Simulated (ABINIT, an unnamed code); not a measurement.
# TePb (Fm-3m): one start, several treatments of the self-energy, part 2 of 2

Aim: compare treatments of exchange, screening and correlation for the gap of TePb (Fm-3m).

ABINIT 10.8.3; PBE and many-body steps on it, plane waves. Known limits of the many-body steps: not at the basis limit; model gap, bands may invert with spin-orbit coupling; mesh may overstate the screening; no spin-orbit coupling; coarse k mesh.

So far. Step 4 (G0W0, Godby-Needs plasmon pole): The gap on the mesh goes from 0.74 eV to 0.93 eV, a correction of +0.19 eV. Step 5 (G0W0, Hybertsen-Louie plasmon pole): Against G0W0 in ABINIT (4×4×4 mesh, 268 bands, screening to 247.6 eV, Godby-Needs plasmon pole), the gap moves by −0.030 eV.

## (6) G0W0, Engel-Farid plasmon pole

Level of this step: G0W0 on PBE, plane waves, norm-conserving pseudopotentials (ABINIT).

run.abi

```
acell 3*1.0 Angstrom
rprim 
  -0.000000000000 3.231000000000 3.231000000000
  3.231000000000 0.000000000000 3.231000000000
  3.231000000000 3.231000000000 0.000000000000
ntypat 2
znucl 52 82
natom 2
typat 1 2
xred 
  0.500000000000 0.500000000000 0.500000000000
  0.000000000000 0.000000000000 0.000000000000
pp_dirpath "pseudos"
pseudos "Te.upf, Pb.upf"
ecut 39
ngkpt 4 4 4
nshiftk 1
shiftk 0 0 0
kptopt 1
chksymbreak 0
istwfk *1
occopt 1
irdwfk 1
optdriver 4
nband 268
gwcalctyp 0
ecutsigx 39
symsigma 1
nkptgw 2
kptgw 
  0.5000000000 0.0000000000 0.0000000000
  0.0000000000 0.0000000000 0.0000000000
bdgw 
  21 26
  21 26
ecuteps 9.1
irdscr 1
ppmodel 4
indata_prefix "in"
outdata_prefix "out"
tmpdata_prefix "tmp"
```

The run is started by

```bash
OMP_NUM_THREADS=1 mpirun -n 4 abinit run.abi > log
```

Numbers of over 12 decimals in the logs are rounded to 6 here.

Output:

```text
.Version 10.8.3 of ABINIT. v10.8.2 released Aug 2026.

 Symmetries : space group Fm -3 m (#225); Bravais cF (face-center cubic)
[... echo of the input left out ...]
== DATASET  1 ==================================================================
-   mpi_nproc: 4, omp_nthreads: 1 (-1 if OMP is not activated)

--- !DatasetInfo
iteration_state: {dtset: 1, }
dimensions: {natom: 2, nkpt: 8, mband: 268, nsppol: 1, nspinor: 1, nspden: 1, mpw: 5346, }
cutoff_energies: {ecut:  39.0, pawecutdg:  -1.0, }
[...]
Band     E0 <VxcDFT>   SigX SigC(E0)      Z dSigC/dE  Sig(E)    E-E0       E
[...]
25  11.309 -11.610  -7.068  -4.810   0.785  -0.274 -11.821  -0.210  11.098
       26  11.309 -11.610  -7.068  -4.810   0.785  -0.274 -11.821  -0.210  11.098

== END DATASET(S) ==============================================================
================================================================================

 -outvars: echo values of variables after computation  --------
           etotal      0.0000000000E+00
            nband         268
             nkpt           8
          spgroup         225
 [... the other variables as echoed above ...]

 Calculation completed.
```

Numbers from this step:

| Item | Value |
| --- | --- |
| G0W0 gap on the points computed | 0.984 eV |
| starting gap on the mesh | 0.7388 eV |
| k of the valence top | 0.5, 0, 0 |
| k of the conduction bottom | 0.5, 0, 0 |
| least direct G0W0 gap on the computed points | 0.984 eV |

Against G0W0 in ABINIT (4×4×4 mesh, 268 bands, screening to 247.6 eV, Godby-Needs plasmon pole), the gap moves by +0.057 eV.

## (7) One-shot Hartree-Fock

This step: one-shot Hartree-Fock on PBE, plane waves, norm-conserving pseudopotentials.

Edit run.abi of step 6 so:

```diff
@@ -24,4 +24,4 @@
 optdriver 4
-nband 268
-gwcalctyp 0
+nband 27
+gwcalctyp 5
 ecutsigx 39
@@ -35,5 +35,4 @@
   21 26
-ecuteps 9.1
-irdscr 1
-ppmodel 4
+ixc_sigma 40
+fftgw 31
 indata_prefix "in"
```

Output:

```text
.Version 10.8.3 of ABINIT. v10.8.2 released Aug 2026.

 Symmetries : space group Fm -3 m (#225); Bravais cF (face-center cubic)
[... echo of the input left out ...]
== DATASET  1 ==================================================================
-   mpi_nproc: 4, omp_nthreads: 1 (-1 if OMP is not activated)

--- !DatasetInfo
iteration_state: {dtset: 1, }
dimensions: {natom: 2, nkpt: 8, mband: 27, nsppol: 1, nspinor: 1, nspden: 1, mpw: 5346, }
cutoff_energies: {ecut:  39.0, pawecutdg:  -1.0, }
[...]
Band     E0 <VxcDFT>   SigX SigC(E0)      Z dSigC/dE  Sig(E)    E-E0       E
[...]
25  11.309 -11.610  -7.068   0.000   1.000   0.000  -7.068   4.542  15.851
       26  11.309 -11.610  -7.068   0.000   1.000   0.000  -7.068   4.542  15.851

== END DATASET(S) ==============================================================
================================================================================

 -outvars: echo values of variables after computation  --------
           etotal      0.0000000000E+00
            nband          27
             nkpt           8
          spgroup         225
 [... the other variables as echoed above ...]

 Calculation completed.
```

This step gave:

* quasiparticle gap on the points computed: 4.825 eV
* starting gap on the mesh: 0.7388 eV
* k of the valence top: 0.5, 0, 0
* k of the conduction bottom: 0.5, 0, 0
* least direct quasiparticle gap on the computed points: 4.825 eV

Against G0W0 in ABINIT (4×4×4 mesh, 268 bands, screening to 247.6 eV, Godby-Needs plasmon pole), the gap moves by +3.898 eV.

## (8) Side by side

```tsv
run	mesh	bands	screening cutoff (eV)	DFT gap (eV)	gap on the mesh (eV)	direct (eV)	ε∞ used
G0W0, Godby-Needs plasmon pole	4×4×4	268	247.6	0.739	0.927	0.927	38.55
G0W0, Hybertsen-Louie plasmon pole	4×4×4	268	247.6	0.739	0.897	0.897	38.55
G0W0, Engel-Farid plasmon pole	4×4×4	268	247.6	0.739	0.984	0.984	38.55
one-shot Hartree-Fock	4×4×4	-	-	0.739	4.825	4.825	-
```

## (9) Outcome

```
G0W0, Godby-Needs plasmon pole     : 0.927 eV
G0W0, Hybertsen-Louie plasmon pole : 0.897 eV
G0W0, Engel-Farid plasmon pole     : 0.984 eV
one-shot Hartree-Fock              : 4.825 eV
known limits                       : not at the basis limit; model gap, bands may invert with spin-orbit coupling; mesh may overstate the screening; no spin-orbit coupling; coarse k mesh
```

G0W0, Hybertsen-Louie plasmon pole: −0.030 eV against G0W0, Godby-Needs plasmon pole. G0W0, Engel-Farid plasmon pole: +0.057 eV against G0W0, Godby-Needs plasmon pole. One-shot Hartree-Fock: +3.898 eV against G0W0, Godby-Needs plasmon pole. Bare exchange alone opens the gap to 4.83 eV; against G0W0, correlation takes back 3.90 eV. Against experiment, by G0W0, Godby-Needs plasmon pole: the gap of 0.93 eV lies +0.74 eV from the measured 0.19 eV (electronic, 4 K, quoted 2008); the gap of 0.93 eV lies +0.56 eV from the measured 0.37 eV (transport, 2015); the direct gap of 0.93 eV lies +0.61 eV from the measured 0.32 eV (direct, 300 K, quoted 2017). An exciton line or allowed optical edge lies below the quasiparticle gap by the binding energy; a forbidden edge can push the onset above it. These are gaps on the mesh, at modest bands and cutoff. The calculation has static nuclei and no excitons; a measured gap holds zero-point and thermal motion, which in such lone-pair compounds can raise it as well as lower it. With atoms this heavy the missing spin-orbit coupling can matter too. Bands and cutoff are finite, so the gap is not at the basis limit. The miss can reach some tenths of an eV and take either sign; the mesh is an error of its own. In the G0W0 runs levels were corrected at 2 k points alone, so a gap called «on the mesh» is the least over those, and an edge elsewhere would be missed. The 4×4×4 mesh is coarse for this cell, which bears on the long-range parts of exchange and screening. Where an edge is built on 6p states of lead, bismuth or thallium, scalar-relativistic gaps usually stand too wide, by a few tenths to over one eV. With atoms this heavy and so narrow a gap, spin-orbit coupling can invert the bands. These scalar-relativistic gaps are then model values, not to be set against experiment, and a spin-orbit change taken from DFT can't simply be added. For the PBE start: The RPA ε∞ on this mesh reaches over 25; with a narrow direct gap a coarse mesh can overstate it, and the correction is then too small.

[Paths, hosts, dates, memory and timing lines, banners, echoed tables and standing remarks are left out of the program output.]

[Logs are printed without paths, hosts, clocks, repeated set-up lines and the standing remarks that a program may print on its own settings, such as how far it seeks lower states.]

[Runs of the session that timed out or met a known fault of the program may be left out.]

[Hosts, paths, dates, database ids (printed as entryN), source tags and the programs' standing remarks are cut or masked in the printed files.]

[G0W0 gaps are taken among the corrected bands and points alone; a level outside them can change the order at an edge.]

[Where the unnamed code stands beside ABINIT at settings called matched, ABINIT's density can come from a denser mesh and the files from another edition; pairs whose starting gaps differed by over 0.03 eV were left out, so agreement reads better than it is.]
